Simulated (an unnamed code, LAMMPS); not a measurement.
**Hybrid functionals on liquid (Li,Cs,Rb)F at 1200 K (138 atoms)**

Wanted: a ladder of functionals for liquid (Li,Cs,Rb)F at 1200 K (138 atoms) at one geometry.

Program: the unnamed code. Level of theory: Kohn-Sham DFT, PBE, PAW (set soft_1), plane waves. Results are calculated unless marked as measured.

## (1) The starting structure

The cell holds 138 atoms: 24 Li, 15 Cs, 30 Rb and 69 F. Its edges and angles: a = 15.404 Å, b = 15.404 Å, c = 15.404 Å, α = 90.0°, β = 90.0°, γ = 90.0°. 138 atoms (24 Li, 15 Cs, 30 Rb, 69 F) placed at random at 2.74 g/cm³, melted at 1800 K for 10 ps at fixed volume with the Lennard-Jones and Coulomb ion parameters for SPC/E (Joung and Cheatham, J. Phys. Chem. B 112, 9020 (2008)), full charges. Snapshot at the end of a hold of 20 ps at 1200 K and fixed volume.

Limits known from the start: The network of bonds at the start is that of the classical potential that made the cell, and needn't be the one that DFT or experiment would give. The ion parameters were fitted for water, not for melts, so the starting structure of this cell may lie well off the real melt's. The Brillouin zone is sampled at Γ only, in a cell whose shortest periodic width is 15 Å. Spin–orbit coupling is left out, which matters for the levels of the heavy elements.

## (2) How the cell was made

A classical potential makes the cell.

This step: classical MD, Lennard-Jones and Coulomb ion parameters for SPC/E (Joung and Cheatham, J. Phys. Chem. B 112, 9020 (2008)), full charges (LAMMPS 22 Jul 2025 - Update 4).

File in.lmp:

```
# melt-quench of Li24Cs15Rb30F69
units metal
atom_style charge
boundary p p p
region box block 0 15.4036 0 15.4036 0 15.4036
create_box 4 box
mass 1 6.9400   # Li
mass 2 132.9055   # Cs
mass 3 85.4678   # Rb
mass 4 18.9984   # F
create_atoms 1 random 24 162438 NULL overlap 2.15 maxtry 2000
create_atoms 2 random 15 162445 NULL overlap 2.15 maxtry 2000
create_atoms 3 random 30 162452 NULL overlap 2.15 maxtry 2000
create_atoms 4 random 69 162459 NULL overlap 2.15 maxtry 2000
pair_style lj/cut/coul/long 9.0
pair_modify mix arithmetic tail yes
pair_coeff 1 1 0.014602 1.4094   # Li
pair_coeff 2 2 0.003897 3.6010   # Cs
pair_coeff 3 3 0.019302 3.0950   # Rb
pair_coeff 4 4 0.000321 4.0215   # F
set type 1 charge 1
set type 2 charge 1
set type 3 charge 1
set type 4 charge -1
kspace_style pppm 1.0e-4
neigh_modify delay 0 every 1 check yes
thermo_style custom step time temp pe press density
thermo_modify norm yes
timestep 0.002
thermo 100
min_style cg
minimize 1e-4 1e-4 200 2000
reset_timestep 0
velocity all create 1800 162439 mom yes dist gaussian
# [... 14 lines left out ...]
compute msd all msd com yes
thermo 2500
fix md all nvt temp 1200 1200 0.2
run 10000 post no
print "== T1200: mean square displacement over the hold $(c_msd[4]:%.2f) A^2"
unfix md
uncompute msd
write_dump all custom T1200.dump id type xs ys zs modify sort id
```

Started as:

```
lmp -in in.lmp -log none -nocite
```

Numbers of over 12 decimals in the logs are rounded to 6 here.

Log:

```text
LAMMPS (22 Jul 2025 - Update 4)
Created orthogonal box = (0 0 0) to (15.4036 15.4036 15.4036)
Created 24 atoms
Created 15 atoms
Created 30 atoms
Created 69 atoms
PPPM initialization ...
  G vector (1/distance) = 0.32073701
  grid = 12 12 12
  estimated relative force accuracy = 4.4046809e-05
   Step          Time           Temp          PotEng         Press         Density
         0   0              0             -0.58085652     167855.34      2.7419807
       100   0.2            0             -4.3639845     -14871.217      2.7419807
       113   0.226          0             -4.3712383     -14476.719      2.7419807
[... 21 lines left out ...]
   Step          Time           Temp          PotEng         Press         Density
[... 5 lines left out ...]
   Step          Time           Temp          PotEng         Press         Density
[... 2 lines left out ...]
     12500   25             1153.2071     -4.2135293     -658.1796       2.7419807
     15000   30             1169.6756     -4.2236394     -1809.604       2.7419807
     17500   35             1091.4588     -4.2156133      3605.9806      2.7419807
     18500   37             1274.9571     -4.2185458     -4993.5771      2.7419807
== T1200: mean square displacement over the hold 40.26 A^2
```

## (3) Plane-wave single point

This run is the reference for what follows, at a cutoff of 420 eV.

File input.yaml:

```yaml
crystal:
  lattice:
    - [15.4036, 0.0, 0.0]
    - [0.0, 15.4036, 0.0]
    - [0.0, 0.0, 15.4036]
  atoms:
    - { symbol: Li, position: [0.7239, 0.14081, 0.86778] }
    - { symbol: Li, position: [0.74242, 0.42097, 0.03475] }
    - { symbol: Li, position: [0.59182, 0.46211, 0.85513] }
    - { symbol: Li, position: [0.38288, 0.32436, 0.3265] }
    - { symbol: Li, position: [0.79227, 0.31528, 0.61182] }
    - { symbol: Li, position: [0.41759, 0.67206, 0.88204] }
    - { symbol: Li, position: [0.14927, 0.15518, 0.85398] }
    - { symbol: Li, position: [0.38986, 0.20729, 0.13999] }
    - { symbol: Li, position: [0.84641, 0.78636, 0.43072] }
    - { symbol: Li, position: [0.11058, 0.70327, 0.43896] }
    - { symbol: Li, position: [0.83346, 0.95991, 0.09104] }
    - { symbol: Li, position: [0.36124, 0.32981, 0.89612] }
    - { symbol: Li, position: [0.39202, 0.94711, 0.14112] }
    - { symbol: Li, position: [0.75449, 0.85506, 0.68161] }
    - { symbol: Li, position: [0.98051, 0.47921, 0.13174] }
    - { symbol: Li, position: [0.7444, 0.01407, 0.29453] }
    - { symbol: Li, position: [0.98976, 0.85707, 0.02646] }
    - { symbol: Li, position: [0.81928, 0.78616, 0.90365] }
    - { symbol: Li, position: [0.25922, 0.64142, 0.31234] }
    - { symbol: Li, position: [0.93767, 0.63989, 0.48147] }
    - { symbol: Li, position: [0.81049, 0.96264, 0.8189] }
    - { symbol: Li, position: [0.76225, 0.38234, 0.82059] }
    - { symbol: Li, position: [0.3778, 0.83635, 0.94972] }
    - { symbol: Li, position: [0.9359, 0.17124, 0.4423] }
    - { symbol: Cs, position: [0.51662, 0.21618, 0.74556] }
    - { symbol: Cs, position: [0.49861, 0.71674, 0.08576] }
    - { symbol: Cs, position: [0.08455, 0.42073, 0.91041] }
    - { symbol: Cs, position: [0.90989, 0.19302, 0.70896] }
    - { symbol: Cs, position: [0.80162, 0.77557, 0.20972] }
    - { symbol: Cs, position: [0.65837, 0.64607, 0.90465] }
    - { symbol: Cs, position: [0.63873, 0.8927, 0.99248] }
    - { symbol: Cs, position: [0.2378, 0.74734, 0.10823] }
    [... 100 atom lines left out ...]
    - { symbol: F, position: [0.07445, 0.24622, 0.81167] }
    - { symbol: F, position: [0.23211, 0.65486, 0.44171] }
    - { symbol: F, position: [0.41305, 0.81903, 0.54892] }
    - { symbol: F, position: [0.05215, 0.57964, 0.44704] }
    - { symbol: F, position: [0.30937, 0.90574, 0.04406] }
    - { symbol: F, position: [0.64413, 0.06311, 0.8014] }
kpoints:
  mp_grid: { grid: [1, 1, 1] }
hamiltonian:
  xc: pbe
  pseudopotentials: { kind: paw, paw: { folder: soft_1 } }
scf:
  occupations: { method: fixed }
output:
  forces: true
  stress: true
  populations: true
  dos:
    method: { smearing: { sigma: 0.08 } }
    de: 0.1
    projected: { site_lists: { Cs: [Cs], F: [F], Li: [Li], Rb: [Rb] } }
  eigenvalues: true
  write_density: true
  write_potential: true
  volumetric_format: npy
```

Started as:

```
dft run input.yaml --threads 32 --pin off --max-ram 143360MiB --backend cuda --events-out ev --progress --plain --runs-dir out
```

Log:

```text
Engine: dft, aarch64-unknown-linux-gnu
Pseudopotentials: kind: paw
Pseudopotential: Li, paw, valence charge 3, recommended cutoff 420 eV (normal), soft_1/Li.paw
Pseudopotential: Cs, paw, valence charge 9, recommended cutoff 420 eV (normal), soft_1/Cs.paw
Pseudopotential: Rb, paw, valence charge 9, recommended cutoff 420 eV (normal), soft_1/Rb.paw
Pseudopotential: F, paw, valence charge 7, recommended cutoff 420 eV (normal), soft_1/F.paw
[... 5 lines on functional and potentials left out ...]
device memory: the entry about to start is reckoned to put 8.1 GiB on a device that reports 182.5 GiB free
GPU FFT provider: cuFFT
GPU libraries: cuBLAS 13.8.1, cuFFT 12.4.0, cuSOLVER 12.3.2
GPU matrix products: emulated (plane waves: as basis.precision tells), large ones in fixed point in workspaces of 1.00 GiB
Crystal: 138 atoms, lattice volume = 3654.826 Å³
Basis set: ecut = 420 eV, 71591 PW (Γ), exchange–correlation on 216×216×216 points (8 copies of the dense FFT grid, shifted against one another)
Bands: 618, of which v1, the nominal top of the filled ones, is band 480 counted from 1 (479 counted from 0)
Symmetry: 1 space group operations
Space group: P1 (ITA 1), of the structure as read, at distance tolerance 1.5e-4 Å
k-points: 1
[... 9 lines on functional and potentials left out ...]
Initial density: superposition of atomic densities (chi_scale 0.1, normalization cell, long waves 9 % of neutral atoms (reshape's long-wave potential 1.09 eV rms, cloud 3.01 Å wide))
Initial wavefunctions: pseudopotential atomic-orbital guess
GPU buffer pool allocated for 1259712 grid points (all kernels)
GPU transforms: local potential and band sums: pruned to the plane-wave sphere, on 108×108×108
Functional: x = pbe(κ = 0.804, μ = 0.219515), c = pbe(β = 0.066725)
SCF iter   1: F=—  HF=-244110.490793 eV  |F-HF|=—  |Δ(HF+E_count)|=         —  Δρ=1.79e-1  dr2=1.77e3  ethr=3.10e-3  ⟨swp⟩=5.0  Hψ=2396  notcnv=0  defer=131
preconditioner: auto → Resta (q_TF=auto, 2.183 Å⁻¹)  ε∞=5.9  [insulator: Δε(μ)=0.030 eV  Ē_g=6.225 eV  n_scr=618 (ndim 8)  ℏωp=13.8 eV  f_vac=0.061  ε∞_Penn≈5.9]
SCF iter   2: F=—  HF=-244042.746021 eV  |F-HF|=—  |Δ(HF+E_count)|=    6.77e1  Δρ=1.17e-1  dr2=3.16e2  ethr=3.10e-3  ⟨swp⟩=5.0  Hψ=2767  notcnv=0  defer=136
SCF iter   3: F=—  HF=-243955.220074 eV  |F-HF|=—  |Δ(HF+E_count)|=    8.75e1  Δρ=4.35e-2  dr2=7.41e1  ethr=3.10e-3  ⟨swp⟩=5.0  Hψ=1645  notcnv=0  defer=136
SCF iter   4: F=—  HF=-243935.025653 eV  |F-HF|=—  |Δ(HF+E_count)|=    2.02e1  Δρ=2.85e-2  dr2=1.96e1  ethr=3.10e-3  ⟨swp⟩=5.0  Hψ=1510  notcnv=0  defer=136
SCF iter   5: F=—  HF=-243931.624119 eV  |F-HF|=—  |Δ(HF+E_count)|=    3.40e0  Δρ=7.78e-3  dr2=5.66e0  ethr=2.04e-3  ⟨swp⟩=3.0  Hψ=1149  notcnv=0  defer=135
SCF iter   6: F=—  HF=-243930.955738 eV  |F-HF|=—  |Δ(HF+E_count)|=   6.68e-1  Δρ=3.66e-3  dr2=1.50e0  ethr=5.89e-4  ⟨swp⟩=4.0  Hψ=1121  notcnv=0  defer=136
SCF iter   7: F=—  HF=-243930.901384 eV  |F-HF|=—  |Δ(HF+E_count)|=   5.44e-2  Δρ=3.39e-3  dr2=4.34e-1  ethr=1.56e-4  ⟨swp⟩=4.0  Hψ=1122  notcnv=0  defer=136
SCF iter   8: F=—  HF=-243930.846522 eV  |F-HF|=—  |Δ(HF+E_count)|=   5.49e-2  Δρ=8.12e-4  dr2=8.06e-2  ethr=4.52e-5  ⟨swp⟩=4.0  Hψ=941  notcnv=0  defer=136
SCF iter   9: F=—  HF=-243930.847434 eV  |F-HF|=—  |Δ(HF+E_count)|=   9.11e-4  Δρ=5.50e-4  dr2=2.12e-2  ethr=8.40e-6  ⟨swp⟩=4.0  Hψ=1068  notcnv=0  defer=136
SCF iter  10: F=—  HF=-243930.842569 eV  |F-HF|=—  |Δ(HF+E_count)|=   4.86e-3  Δρ=4.63e-4  dr2=6.90e-3  ethr=2.21e-6  ⟨swp⟩=4.0  Hψ=877  notcnv=0  defer=136
SCF iter  11: F=—  HF=-243930.840978 eV  |F-HF|=—  |Δ(HF+E_count)|=   1.59e-3  Δρ=1.77e-4  dr2=1.33e-3  ethr=7.19e-7  ⟨swp⟩=3.0  Hψ=882  notcnv=0  defer=136
SCF iter  12: F=—  HF=-243930.840730 eV  |F-HF|=—  |Δ(HF+E_count)|=   2.49e-4  Δρ=9.21e-5  dr2=3.75e-4  ethr=1.39e-7  ⟨swp⟩=3.0  Hψ=855  notcnv=0  defer=136
SCF iter  13: F=—  HF=-243930.840595 eV  |F-HF|=—  |Δ(HF+E_count)|=   1.34e-4  Δρ=3.16e-5  dr2=5.73e-5  ethr=3.91e-8  ⟨swp⟩=2.0  Hψ=879  notcnv=0  defer=136
SCF iter  14: F=—  HF=-243930.845493 eV  |F-HF|=—  |Δ(HF+E_count)|=   4.90e-3  Δρ=3.05e-5  dr2=2.69e-5  ethr=5.97e-9  ⟨swp⟩=2.0  Hψ=1100  notcnv=0  defer=136
SCF iter  15: F=—  HF=-243930.845487 eV  |F-HF|=—  |Δ(HF+E_count)|=   5.18e-6  Δρ=1.02e-5  dr2=4.93e-6  ethr=2.80e-9  ⟨swp⟩=2.0  Hψ=910  notcnv=0  defer=136
SCF iter  16: F=—  HF=-243930.845487 eV  |F-HF|=—  |Δ(HF+E_count)|=   1.26e-7  Δρ=5.52e-6  dr2=1.19e-6  ethr=5.14e-10  ⟨swp⟩=2.0  Hψ=910  notcnv=0  defer=136
SCF iter  17: F=—  HF=-243930.845488 eV  |F-HF|=—  |Δ(HF+E_count)|=   1.63e-7  Δρ=2.77e-6  dr2=3.74e-7  ethr=1.24e-10  ⟨swp⟩=2.0  Hψ=871  notcnv=0  defer=136
SCF iter  18: F=—  HF=-243930.845488 eV  |F-HF|=—  |Δ(HF+E_count)|=   1.73e-8  Δρ=2.13e-6  dr2=1.71e-7  ethr=3.89e-11  ⟨swp⟩=2.0  Hψ=871  notcnv=0  defer=136
SCF iter  19: F=-243930.845488 eV  HF=-243930.845488 eV  |F-HF|=1.77e-8  |Δ(HF+E_count)|=   8.59e-9  Δρ=1.07e-6  dr2=5.16e-8  ethr=1.04e-11  ⟨swp⟩=23.0  Hψ=5930  notcnv=0
SCF 1 converged in 19 iterations: F = -243930.845488 eV  dr2 = 5.16e-8
  greatest PAW one-centre occupation: 1.000 electrons in one spin orbital (limit 2), on the Li atom at site 6 (counted from 0), in its partial waves of l = 0
WARN: The input density's exchange-correlation potential varies sharply where the density is thin. Do not read a vacuum level from v_tot or v_xc, or from such a field of the output density. On a cell that repeats whose density bears no net charge and no dipole along the vacuum's axis use v_es (v_loc + v_h of the components); [...]
SCF converged after 19 iterations
Free energy (F): -243930.845488 eV
Harris-Foulkes:  -243930.845488 eV  (|F-HF|=1.77e-8)
Internal energy: -243930.845488 eV  (E = F + TS)
E sigma→0 (E₀):  -243930.845488 eV
Fermi energy:    0.955070 eV
--- Per-component energies (eV) ---
  E_band       = -8935.705178
  E_kinetic    = 21600.562048
  E_local      = -84439.810610  (includes V_loc(G=0)·N_el)
  E_nonlocal   = 11481.177150
  E_hartree    = 31128.318241
  E_xc         = -12005.945733
  E_vxc        = -13107.764001  (∫ρ·V_xc dr)
  E_paw        = -169266.393361  (= ΣΔE_a)
  E_vpaw       = -6726.567239  (= ΣTr[D̂ρ^β])
  E_aug_tail   = 0.053630  (compensation charges beyond the density's cutoff)
  E_ewald      = -42428.806852
  E_smearing   = -0.000000  (= −TS)
  E_closure    = -0.000000  (closes the sum)
  Σ components = -243930.845488   (vs F -243930.845488, Δ=0.00e0)
--- Forces (eV/Å), atoms counted from 1 ---
[... 138 lines of forces left out ...]
  max |Σ_I F_I| component: 4.77e-5 eV/Å
--- Stress (GPa, compression-positive) ---
       -1.716906       0.128514       0.107659
        0.128513      -2.051649      -0.202404
        0.107661      -0.202407      -2.399070
  P = ⅓ Tr σ = -2.0559 GPa (-20.559 kbar)
--- Band table (eV) ---
[... left out ...]
--- Löwdin populations: 138 sites ---
  site symbol       q [e]
[... 138 lines, one an atom, left out ...]
  spilling = 0.006200 (of n_electrons = 960.000000)
```

Wall time 3.5 s (1 × NVIDIA GB200 with 32 threads of Arm Neoverse V2, shared host); peak memory 1.8 GiB.

In the SCF lines HF is the Harris–Foulkes energy and dr2 the Hartree energy of the density residual, in eV; the loop may stop once dr2 is under the threshold and the program's other checks hold. Hψ counts applications of the Hamiltonian.

That memory is the host's; the program planned up to 8.1 GiB on the GPU. Forces of this run were stored rounded, and per-atom blocks of the log weren't kept.

The program notes that the exchange-correlation potential is rough where the density is thin.

Read from the output:

```yaml
free_energy: -243930.8455 eV
free_energy_per_atom: -1767.6148 eV/atom
scf_cycles: 19
pressure: -2.056 GPa
r_m_s_force_component: 0.3826 eV/Å
longest_force: 1.548 eV/Å
fermi_energy: 0.9551 eV
spacing_of_highest_filled_and_lowest_empty_level: 3.314 eV
spilling_of_the_projection: 0.0062
```

The r.m.s. force component of 0.38 eV/Å and the pressure of -2.1 GPa set the scale for the differences below.

[end of part 1 of 3]

[Logs are printed without paths, hosts, clocks, repeated set-up lines and the standing remarks that a program may print on its own settings, such as how far it seeks lower states.]

[Hosts, paths, dates, database ids (printed as entryN), source tags and the programs' standing remarks are cut or masked in the printed files.]
